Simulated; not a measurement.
Rows from a G0W0 calculation on LiMgN (Pnma) (G0W0 on LDA, plane waves, PAW; 2×4×4 mesh, 113 empty bands, screening to 54 eV), in eV. Spin-orbit coupling is left out.

```
row      Σx     Σc     Vxc     Z
  A  -20.33   3.53  -16.75  0.74
  B  -20.20   3.43  -16.72  0.74
  C   -5.02  -3.55   -9.25  0.80
  D   -8.15  -4.11  -13.45  0.75
  E  -20.12   3.42  -16.66  0.74
  F   -8.51  -3.35  -12.62  0.79
```

**Question.** Which rows are filled states and which are empty ones, and how can one tell?

Filled: A, B and E. Empty: C, D and F. The sign of Σc tells: for a filled state bare exchange, which holds its interaction with itself, lies below Vxc (Σx − Vxc is -3.5 eV or lower here) and screening gives part back as a positive Σc. For an empty state Σx lies above Vxc (+4.1 eV or more) and the Coulomb hole leaves Σc negative.

Wall times in the study that this comes from, which may hold more runs than are used here (LiMgN, 12 atoms), all on 1 × NVIDIA H100 80GB HBM3 (shared by up to 6 runs) with 3 threads of AMD EPYC 7R13 (Zen 3), shared host:

| run | level | k-mesh | cutoff | empty bands | screening cutoff | frequencies | runs | wall time |
| --- | --- | --- | --- | --- | --- | --- | --- | --- |
| SCF and bands | LDA | 4×6×6 | 420 eV | – | – | – | 1 | 7.9 s |
| G0W0 | LDA | 2×4×2 to 2×4×4 | 420 eV to 870 eV | 113 to 1023 | 54 eV to 234 eV | contour deformation; plasmon pole | 7 | 14 s to 2.6 min each |
| SCF and bands | HSE06 | 2×4×4 | 420 eV | – | – | – | 1 | 29 s |
| G0W0 | HSE06 | 2×4×4 | 420 eV | 690 | 180 eV | contour deformation | 1 | 2.3 min |
| SCF and optical response | LDA | 4×6×6 | 420 eV | – | – | – | 1 | 44 s |
| dielectric response | LDA | 4×6×4 | 420 eV | – | – | – | 1 | 38 s |
| G0W0 | Hartree-Fock | 2×4×2 | 420 eV | 285 | 100 eV | contour deformation | 1 | 60 s |
| SCF and bands | PBE0 | 2×4×4 | 420 eV | – | – | – | 1 | 30 s |
| G0W0 | PBE0 | 2×4×4 | 420 eV | 690 | 180 eV | contour deformation | 1 | 2.3 min |

[Paths, hosts, dates, memory and timing lines, banners, echoed tables and standing remarks are left out of the program output.]

[Logs are printed without paths, hosts, clocks, repeated set-up lines and the standing remarks that a program may print on its own settings, such as how far it seeks lower states.]

[Runs of the session that timed out or met a known fault of the program may be left out.]

[Cells called generated may have been cut or substituted from an entry of the Crystallography Open Database or the Materials Project.]

[Hosts, paths, dates, database ids (printed as entryN), source tags and the programs' standing remarks are cut or masked in the printed files.]
